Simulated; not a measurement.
# Se_P in BP (F-43m), charge +1

How does the lattice of BP (F-43m) respond to Se_P at charge +1, and which states lie at the filling edge? The model is a cell of 54 host atoms with 1 P taken out and 1 Se put in.

Main program and level: unnamed code; plane-wave PAW DFT, r2SCAN; relaxation and single points of a defect supercell at fixed charge in a uniform background.

### 1. Set-up

The cell holds 54 atoms: 27 B, 26 P and 1 Se. Its edges and angles: a = 9.623 Å, b = 9.623 Å, c = 9.623 Å, α = 60.0°, β = 60.0°, γ = 60.0°. It derives from BP (space group F-43m). Nearest the centre at fractional (0.250, 0.583, 0.583): Se10 at 0.00 Å, B35 at 1.96 Å, B29 at 1.96 Å, B17 at 1.96 Å, B33 at 1.96 Å, P28 at 3.21 Å, P14 at 3.21 Å, P6 at 3.21 Å. The cell carries charge +1.

As a file:

```xyz
54
Lattice="0.0000 6.8046 6.8046 6.8046 0.0000 6.8046 6.8046 6.8046 0.0000" Properties=species:S:1:pos:R:3 pbc="T T T"
B     0.0000    0.0000    0.0000
P     3.4023    3.4023    3.4023
B     2.2682    2.2682    0.0000
P     5.6705    5.6705    3.4023
B     4.5364    4.5364    0.0000
P     7.9386    7.9386    3.4023
B     2.2682    0.0000    2.2682
P     5.6705    3.4023    5.6705
B     4.5364    2.2682    2.2682
Se    7.9386    5.6705    5.6705
B     6.8046    4.5364    2.2682
P    10.2068    7.9386    5.6705
B     4.5364    0.0000    4.5364
P     7.9386    3.4023    7.9386
B     6.8046    2.2682    4.5364
P    10.2068    5.6705    7.9386
B     9.0727    4.5364    4.5364
P    12.4750    7.9386    7.9386
B     0.0000    2.2682    2.2682
P     3.4023    5.6705    5.6705
B     2.2682    4.5364    2.2682
P     5.6705    7.9386    5.6705
B     4.5364    6.8046    2.2682
P     7.9386   10.2068    5.6705
B     2.2682    2.2682    4.5364
P     5.6705    5.6705    7.9386
B     4.5364    4.5364    4.5364
P     7.9386    7.9386    7.9386
B     6.8046    6.8046    4.5364
P    10.2068   10.2068    7.9386
B     4.5364    2.2682    6.8046
P     7.9386    5.6705   10.2068
B     6.8046    4.5364    6.8046
P    10.2068    7.9386   10.2068
B     9.0727    6.8046    6.8046
P    12.4750   10.2068   10.2068
B     0.0000    4.5364    4.5364
P     3.4023    7.9386    7.9386
B     2.2682    6.8046    4.5364
P     5.6705   10.2068    7.9386
B     4.5364    9.0727    4.5364
P     7.9386   12.4750    7.9386
B     2.2682    4.5364    6.8046
P     5.6705    7.9386   10.2068
B     4.5364    6.8046    6.8046
P     7.9386   10.2068   10.2068
B     6.8046    9.0727    6.8046
P    10.2068   12.4750   10.2068
B     4.5364    4.5364    9.0727
P     7.9386    7.9386   12.4750
B     6.8046    6.8046    9.0727
P    10.2068   10.2068   12.4750
B     9.0727    9.0727    9.0727
P    12.4750   12.4750   12.4750
```

Known beforehand: the electronic dielectric constant, 9.31, and the static one, 9.42, computed on the host (DFPT, PBEsol, on the r2SCAN cell), and a cell off the functional's own equilibrium shifts the ionic part.

The cell's shortest repeat is 9.6 Å.

### 2. Relaxing the atoms, r2SCAN

Random displacements of about 0.05 Å break the site symmetry at the start, so that the relaxation can reach a distorted minimum if there is one. Forces are taken on a 2×2×2 shifted mesh. The cell holds 1 electron fewer than the neutral one, with a uniform background that keeps it neutral on the whole.

qp1.relax/input.yaml reads:

```yaml
crystal:
  lattice:
    - [0.0, 2.26818541, 2.26818541]
    - [2.26818541, 0.0, 2.26818541]
    - [2.26818541, 2.26818541, 0.0]
  atoms:
    - { symbol: B, position: [0.0, 0.0, 0.0] }
    - { symbol: P, position: [0.75, 0.75, 0.75] }
  supercell: [3, 3, 3]
  defects: [{ substitution: { at: 9, symbol: Se } }]
total_charge: 1
basis:
  ecutwfc: 500
  xc_grid: 2
hamiltonian:
  xc: r2scan
  pseudopotentials: { kind: paw, paw: { folder: soft_1 } }
kpoints:
  mp_grid: { grid: [2, 2, 2], shift: [0.5, 0.5, 0.5] }
scf:
  occupations: { method: fixed }
  max_iter: 60
output:
  forces: true
  charged_corrections: { epsilon: 9.31, static_epsilon: 9.42 }
relax:
  f_tol: 0.02
  max_steps: 80
  random_displacement: { amplitude: 0.05, seed: 2106 }
checkpoint:
  write: "../qp1.relax.run"
  compress: false
  write_wavefunctions: true
  write_every: 100000
```

Command:

```console
$ dft run input.yaml --threads 4 --pin off --max-ram 7536MiB --backend cpu --events-out ev --progress --plain --runs-dir out
```

Numbers of over 12 decimals in the logs are rounded to 6 here.

What it wrote:

```text
[... repeated set-up lines and file paths are left out, and long positions are rounded to six places ...]
Engine: dft, aarch64-unknown-linux-gnu
Pseudopotentials: kind: paw
Pseudopotential: B, paw, valence charge 3, recommended cutoff 500 eV (meta_gga), soft_1/B.paw
Pseudopotential: P, paw, valence charge 5, recommended cutoff 500 eV (meta_gga), soft_1/P.paw
Pseudopotential: Se, paw, valence charge 16, recommended cutoff 500 eV (meta_gga), soft_1/Se.paw
Functional definition: r2SCAN
  parameter k0 = 0.174
  parameter k1 = 0.065
  parameter a1 = 4.9479
  exchange = r2scan_x(k0 = k0, k1 = k1, a1 = a1)
  correlation = r2scan_c
Crystal: 54 atoms, lattice volume = 630.129 Å³
Basis set: ecut = 500 eV, 16049 PW (Γ), exchange–correlation on 144×144×144 points (8 copies of the dense FFT grid, shifted against one another)
Bands: 167, of which v1, the nominal top of the filled ones, is band 113 counted from 1 (112 counted from 0)
Symmetry: 1 space group operations
k-points: 4 of 8 (time reversal used)
Non-local potential: B, projectors of the file, l = 0: 2, l = 1: 2, l = 2: 1
Non-local potential: P, projectors of the file, l = 0: 2, l = 1: 2, l = 2: 1
Non-local potential: Se, projectors of the file, l = 0: 2, l = 1: 2, l = 2: 3, l = 3: 1
PAW form: soft (Blöchl's): semilocal exchange-correlation on the pseudo side does not see the compensation charge
PAW frozen core: B, regenerated for the run's functional (the file was generated under x = pbe(κ = 0.804, μ = 0.219515), c = pbe(β = 0.066725))
PAW frozen core: P, regenerated for the run's functional (the file was generated under x = pbe(κ = 0.804, μ = 0.219515), c = pbe(β = 0.066725))
PAW frozen core: Se, regenerated for the run's functional (the file was generated under x = pbe(κ = 0.804, μ = 0.219515), c = pbe(β = 0.066725))
PAW one-centre angular grid: B, 302 points (default); XC on 223 of its mesh's 2233 points in the sphere
PAW one-centre angular grid: P, 302 points (default); XC on 160 Gauss nodes
PAW one-centre angular grid: Se, 590 points (default); XC on 160 Gauss nodes
Initial density: superposition of atomic densities (chi_scale 0.1, normalization cell, long waves kept (reshape's long-wave potential 0.20 eV rms))
Initial wavefunctions: pseudopotential atomic-orbital guess
Functional: x = r2scan, c = r2scan; τ floored in thin density (d = 2e-4 eV/Å³)
SCF iter   1: F=—  HF=-29489.216531 eV  |F-HF|=—  |Δ(HF+E_count)|=         —  Δρ=8.83e-2  dr2=5.94e1  dr2_τ=5.80e0  ethr=3.10e-3  ⟨swp⟩=5.8  Hψ=2365  notcnv=0  defer=196
preconditioner: auto → Resta (q_TF=auto, 2.300 Å⁻¹)  ε∞=4.4  [insulator: Δε(μ)=2.296 eV  Ē_g=11.739 eV  n_scr=136 (ndim 8)  ℏωp=21.7 eV  f_vac=0.000  ε∞_Penn≈4.4]
SCF iter   2: F=—  HF=-29477.547496 eV  |F-HF|=—  |Δ(HF+E_count)|=    1.17e1  Δρ=4.38e-2  dr2=1.25e1  dr2_τ=2.53e-1  ethr=3.10e-3  ⟨swp⟩=3.0  Hψ=1189  notcnv=0  defer=194
SCF iter   3: F=—  HF=-29476.062453 eV  |F-HF|=—  |Δ(HF+E_count)|=    1.49e0  Δρ=9.13e-3  dr2=5.82e-1  dr2_τ=1.98e-2  ethr=3.10e-3  ⟨swp⟩=3.8  Hψ=992  notcnv=0  defer=204
SCF iter   4: F=—  HF=-29476.086378 eV  |F-HF|=—  |Δ(HF+E_count)|=   2.39e-2  Δρ=2.05e-3  dr2=2.99e-2  dr2_τ=1.24e-3  ethr=2.58e-4  ⟨swp⟩=3.0  Hψ=1180  notcnv=0  defer=207
SCF iter   5: F=—  HF=-29476.078173 eV  |F-HF|=—  |Δ(HF+E_count)|=   8.21e-3  Δρ=7.99e-4  dr2=2.40e-3  dr2_τ=2.15e-4  ethr=1.32e-5  ⟨swp⟩=3.8  Hψ=957  notcnv=0  defer=208
SCF iter   6: F=—  HF=-29476.079023 eV  |F-HF|=—  |Δ(HF+E_count)|=   8.50e-4  Δρ=1.54e-4  dr2=1.25e-4  dr2_τ=8.11e-6  ethr=1.06e-6  ⟨swp⟩=2.0  Hψ=1083  notcnv=0  defer=208
SCF iter   7: F=-29476.079061 eV  HF=-29476.079062 eV  |F-HF|=6.83e-7  |Δ(HF+E_count)|=   3.95e-5  Δρ=2.66e-5  dr2=3.73e-6  dr2_τ=3.13e-7  ethr=4.42e-9  ⟨swp⟩=4.0  Hψ=2571  notcnv=0
SCF 1 converged in 7 iterations: F = -29476.079061 eV  dr2 = 3.73e-6
  greatest PAW one-centre occupation: 1.000 electrons in one spin orbital (limit 2), on the Se atom at site 9 (counted from 0), in its partial waves of l = 2
relax step   1: F+E_penalty+E_count = -29476.07906145 eV  Δ(F+E_penalty+E_count) = +0.000e0 eV  max|allowed force component| = 2.368e0 eV/Å  Δτ_max = 0.0000 Å  (7 SCF iters, dr2 threshold 1.00e-5 eV, accepted)
[... the SCF cycles and remarks between the steps are left out from here to the last step ...]
relax step   2: F+E_penalty+E_count = -29477.54246225 eV  Δ(F+E_penalty+E_count) = -1.463e0 eV  max|allowed force component| = 1.201e0 eV/Å  Δτ_max = 0.0922 Å  (5 SCF iters, dr2 threshold 1.00e-4 eV, accepted)
relax step   3: F+E_penalty+E_count = -29477.57273027 eV  Δ(F+E_penalty+E_count) = -3.027e-2 eV  max|allowed force component| = 9.213e-1 eV/Å  Δτ_max = 0.1784 Å  (5 SCF iters, dr2 threshold 9.01e-5 eV, accepted)
relax step   4: F+E_penalty+E_count = -29477.92948846 eV  Δ(F+E_penalty+E_count) = -3.568e-1 eV  max|allowed force component| = 4.366e-2 eV/Å  Δτ_max = 0.1124 Å  (5 SCF iters, dr2 threshold 1.00e-4 eV, accepted)
relax step   5: F+E_penalty+E_count = -29477.92949413 eV  Δ(F+E_penalty+E_count) = -5.676e-6 eV  max|allowed force component| = 4.393e-2 eV/Å  Δτ_max = 0.0000 Å  (4 SCF iters, accepted)
SCF iter   1: F=—  HF=-29477.930176 eV  |F-HF|=—  |Δ(HF+E_count)|=         —  Δρ=1.95e-4  dr2=2.61e-4  dr2_τ=9.35e-5  ethr=9.95e-7  ⟨swp⟩=5.0  Hψ=1319  notcnv=0  defer=207
SCF iter   2: F=—  HF=-29477.930178 eV  |F-HF|=—  |Δ(HF+E_count)|=   1.81e-6  Δρ=1.00e-4  dr2=5.67e-5  dr2_τ=4.04e-7  ethr=1.15e-7  ⟨swp⟩=2.2  Hψ=966  notcnv=0  defer=207
SCF iter   3: F=—  HF=-29477.929962 eV  |F-HF|=—  |Δ(HF+E_count)|=   2.16e-4  Δρ=1.41e-5  dr2=1.01e-6  dr2_τ=3.99e-8  ethr=2.51e-8  ⟨swp⟩=2.0  Hψ=917  notcnv=0  defer=203
SCF iter   4: F=-29477.929962 eV  HF=-29477.929962 eV  |F-HF|=5.25e-9  |Δ(HF+E_count)|=   1.62e-7  Δρ=2.62e-6  dr2=4.87e-8  dr2_τ=2.69e-9  ethr=4.42e-11  ⟨swp⟩=6.0  Hψ=2325  notcnv=0
SCF 6 converged in 4 iterations: F = -29477.929962 eV  dr2 = 4.87e-8
relax step   6: F+E_penalty+E_count = -29477.92996181 eV  Δ(F+E_penalty+E_count) = -4.677e-4 eV  max|allowed force component| = 4.200e-3 eV/Å  Δτ_max = 0.0048 Å  (4 SCF iters, accepted)
NSCF: frozen V_eff on 4 k-points
the band table was solved once a step of the walk had ended and its energy, with any forces and stress, was formed, with the checks that follow a solve (3887 applications of the Hamiltonian). They found nothing against the state; [...]
iter 1 solved again at ethr=2.16e-11 eV; its pass at ethr=3.10e-3 eV (dr2=4.88e-8 eV) is discarded
SCF iter   1: F=—  HF=-29477.929962 eV  |F-HF|=—  |Δ(HF+E_count)|=         —  Δρ=2.62e-6  dr2=4.87e-8  dr2_τ=2.69e-9  ethr=2.16e-11  ⟨swp⟩=1.0  Hψ=1868  notcnv=0
SCF iter   2: F=-29477.929962 eV  HF=-29477.929962 eV  |F-HF|=5.09e-9  |Δ(HF+E_count)|=   9.88e-9  Δρ=1.61e-6  dr2=1.69e-8  dr2_τ=2.79e-10  ethr=2.16e-11  ⟨swp⟩=3.2  Hψ=1589  notcnv=0
SCF 7 converged in 2 iterations: F = -29477.929962 eV  dr2 = 1.69e-8
NSCF: frozen V_eff on 4 k-points
the band table was solved once a step of the walk had ended and its energy, with any forces and stress, was formed, with the checks that follow a solve (2513 applications of the Hamiltonian). They found nothing against the state; [...]
SCF converged after 2 iterations
Free energy (F): -29477.929962 eV
Harris-Foulkes:  -29477.929962 eV  (|F-HF|=5.09e-9)
Internal energy: -29477.929962 eV  (E = F + TS)
E sigma→0 (E₀):  -29477.929962 eV
Fermi energy:    9.117152 eV
--- Per-component energies (eV) ---
  E_band       = 119.099953
  E_kinetic    = 3288.396972
  E_local      = -4913.844626  (includes V_loc(G=0)·N_el)
  E_nonlocal   = 662.364206
  E_hartree    = 2188.979583
  E_xc         = -2744.736117
  E_vxc        = -2962.231711  (∫ρ·V_xc dr)
  E_paw        = -19007.240417  (= ΣΔE_a)
  E_vpaw       = -468.131295  (= ΣTr[D̂ρ^β])
  E_aug_tail   = 0.000006  (compensation charges beyond the density's cutoff)
  E_vtau       = 134.587421  (kinetic-family band-sum trace: ∫τ·v_τ [+ j·A + Jᵃ·Aᵃ] dr)
  E_ewald      = -8947.224971
  E_core_change = -4.624598  (= ΣΔE_core)
  E_smearing   = -0.000000  (= −TS)
  E_closure    = 0.000000  (closes the sum)
  E_deformation_potential = 16.371314  (in the stress; not in F)
  Σ components = -29477.929962   (vs F -29477.929962, Δ=0.00e0)
--- Forces (eV/Å), atoms counted from 1 ---
  atom   1  B     -0.00062110     0.00005860    -0.00011459
  atom   2  P      0.00136709    -0.00043609    -0.00014446
  [... 5 atoms left out ...]
  atom   8  P      0.00045586    -0.00054660     0.00014492
  [... 1 atom left out ...]
  atom  10  Se    -0.00249411     0.00249162     0.00001377
  [... 3 atoms left out ...]
  atom  14  P      0.00165225    -0.00040213     0.00074956
  [... 1 atom left out ...]
  atom  16  P     -0.00033009    -0.00072875    -0.00105264
  atom  17  B     -0.00343052     0.00260131     0.00309644
  [... 4 atoms left out ...]
  atom  22  P      0.00220081    -0.00111965     0.00141698
  [... 3 atoms left out ...]
  atom  26  P      0.00050446     0.00058943     0.00084936
  [... 2 atoms left out ...]
  atom  29  B      0.00000911    -0.00090614    -0.00048852
  [... 3 atoms left out ...]
  atom  33  B      0.00395598     0.00276829    -0.00420585
  [... 1 atom left out ...]
  atom  35  B     -0.00127295    -0.00213673    -0.00160591
  [... 19 atoms left out ...]
  max |Σ_I F_I| component: 1.79e-3 eV/Å
--- Charged-cell corrections in eV (Makov–Payne, q = +1.000 e, ε = 9.420) ---
  F (periodic)     = -29477.929962  (uncorrected; the corrections below are reported, never added to it)
  E_corr1          = +0.257494  (monopole, q²α_M/2εL)
  F Makov-Payne    = -29477.672468  (F + E_corr1; no measured alignment; for a localised charge, not one spread in a band: unchecked)
  no potential alignment in this run, which stands beside a crystal: run the host's input off dft write-host-input, and read the two finished runs by dft place-levels (neither reads a slab, a wire or a sheet, whose cell leaves a vacuum)
--- Band table (eV) ---
  k-point 0: bands = ["-41.1191", "-41.1174", "-41.1174", "-41.1064", [... 159 left out ...] "15.3524", "15.7442", "15.8827", "15.8829"]
  k-point 1: bands = ["-41.1191", "-41.1174", "-41.1174", "-41.1064", [... 159 left out ...] "15.6767", "15.8272", "15.8405", "15.9337"]
  [... further k-points left out ...]
--- Relaxed structure (6 steps of the walk, 6 accepted, 0 SCFs on fresh bases) ---
  F+E_penalty+E_count = -29477.92996181 eV   max|allowed force component| = 4.200e-3 eV/Å
  atoms:
    - { symbol: B, position: [-0.000315, 0.000307, -0.000102] }
    - { symbol: P, position: [0.249567, 0.250271, 0.249864] }
    [... 5 atoms left out ...]
    - { symbol: P, position: [0.249133, 0.582965, 0.248461] }
    [... 1 atom left out ...]
    - { symbol: Se, position: [0.249775, 0.583698, 0.583221] }
    [... 3 atoms left out ...]
    - { symbol: P, position: [0.249185, 0.919442, 0.248401] }
    [... 1 atom left out ...]
    - { symbol: P, position: [0.249190, 0.919533, 0.582614] }
    - { symbol: B, position: [-0.013250, 0.671249, 0.670835] }
    [... 4 atoms left out ...]
    - { symbol: P, position: [0.585596, 0.248828, 0.582607] }
    [... 3 atoms left out ...]
    - { symbol: P, position: [0.585605, 0.583013, 0.248415] }
    [... 2 atoms left out ...]
    - { symbol: B, position: [0.337380, 0.320680, 0.670804] }
    [... 3 atoms left out ...]
    - { symbol: B, position: [0.337410, 0.671245, 0.320178] }
    [... 1 atom left out ...]
    - { symbol: B, position: [0.337537, 0.671377, 0.670963] }
    [... 19 atoms left out ...]
```

Run time: 2.2 min. Hardware: 4 threads of Arm Neoverse V2, shared host; peak memory 3.1 GiB.

Step by step:

```
step  energy less that of the first step (eV)  largest force component (eV/Å)
   1                                   0.0000                          2.3681
   2                                  -1.4634                          1.2009
   3                                  -1.4937                          0.9213
   4                                  -1.8504                          0.0437
   5                                  -1.8504                          0.0439
   6                                  -1.8509                          0.0042
```

The atoms that moved most (Å, from the sites as typed, ahead of the random displacement, the mean shift of all atoms taken out):

```
atom      dx      dy      dz  length
 B35   0.060   0.061   0.061   0.105
 B33  -0.059  -0.059   0.059   0.102
 B17   0.059  -0.059  -0.059   0.102
 B29  -0.059   0.058  -0.059   0.102
  P8  -0.014  -0.014  -0.009   0.021
 P46  -0.009  -0.014  -0.014   0.021
  P4  -0.014  -0.008  -0.014   0.021
 P16   0.014  -0.008   0.014   0.021
```

The largest force component ends at 0.0042 eV/Å, within the tolerance of 0.02 eV/Å. The energy fell by 1.85 eV, counted from the randomly displaced start.

Neighbours of Se10 at the end:

```
atom  distance (Å)
 B29         2.067
 B17         2.067
 B33         2.067
 B35         2.068
 P16         3.226
 P12         3.226
 P52         3.226
 P28         3.226
 P14         3.226
 P48         3.227
 P26         3.227
  P6         3.227
 P22         3.227
 P46         3.228
  P8         3.228
  P4         3.228
```

[end of part 1 of 2]

[Logs are printed without paths, hosts, clocks, repeated set-up lines and the standing remarks that a program may print on its own settings, such as how far it seeks lower states.]

[Hosts, paths, dates, database ids (printed as entryN), source tags and the programs' standing remarks are cut or masked in the printed files.]

[A defect's name tells the site on which it was built; relaxed atoms can leave that site.]

[For some hosts the program warned that the k-mesh of the response run may be too coarse for force constants and the static dielectric constant; such warnings are not shown here.]
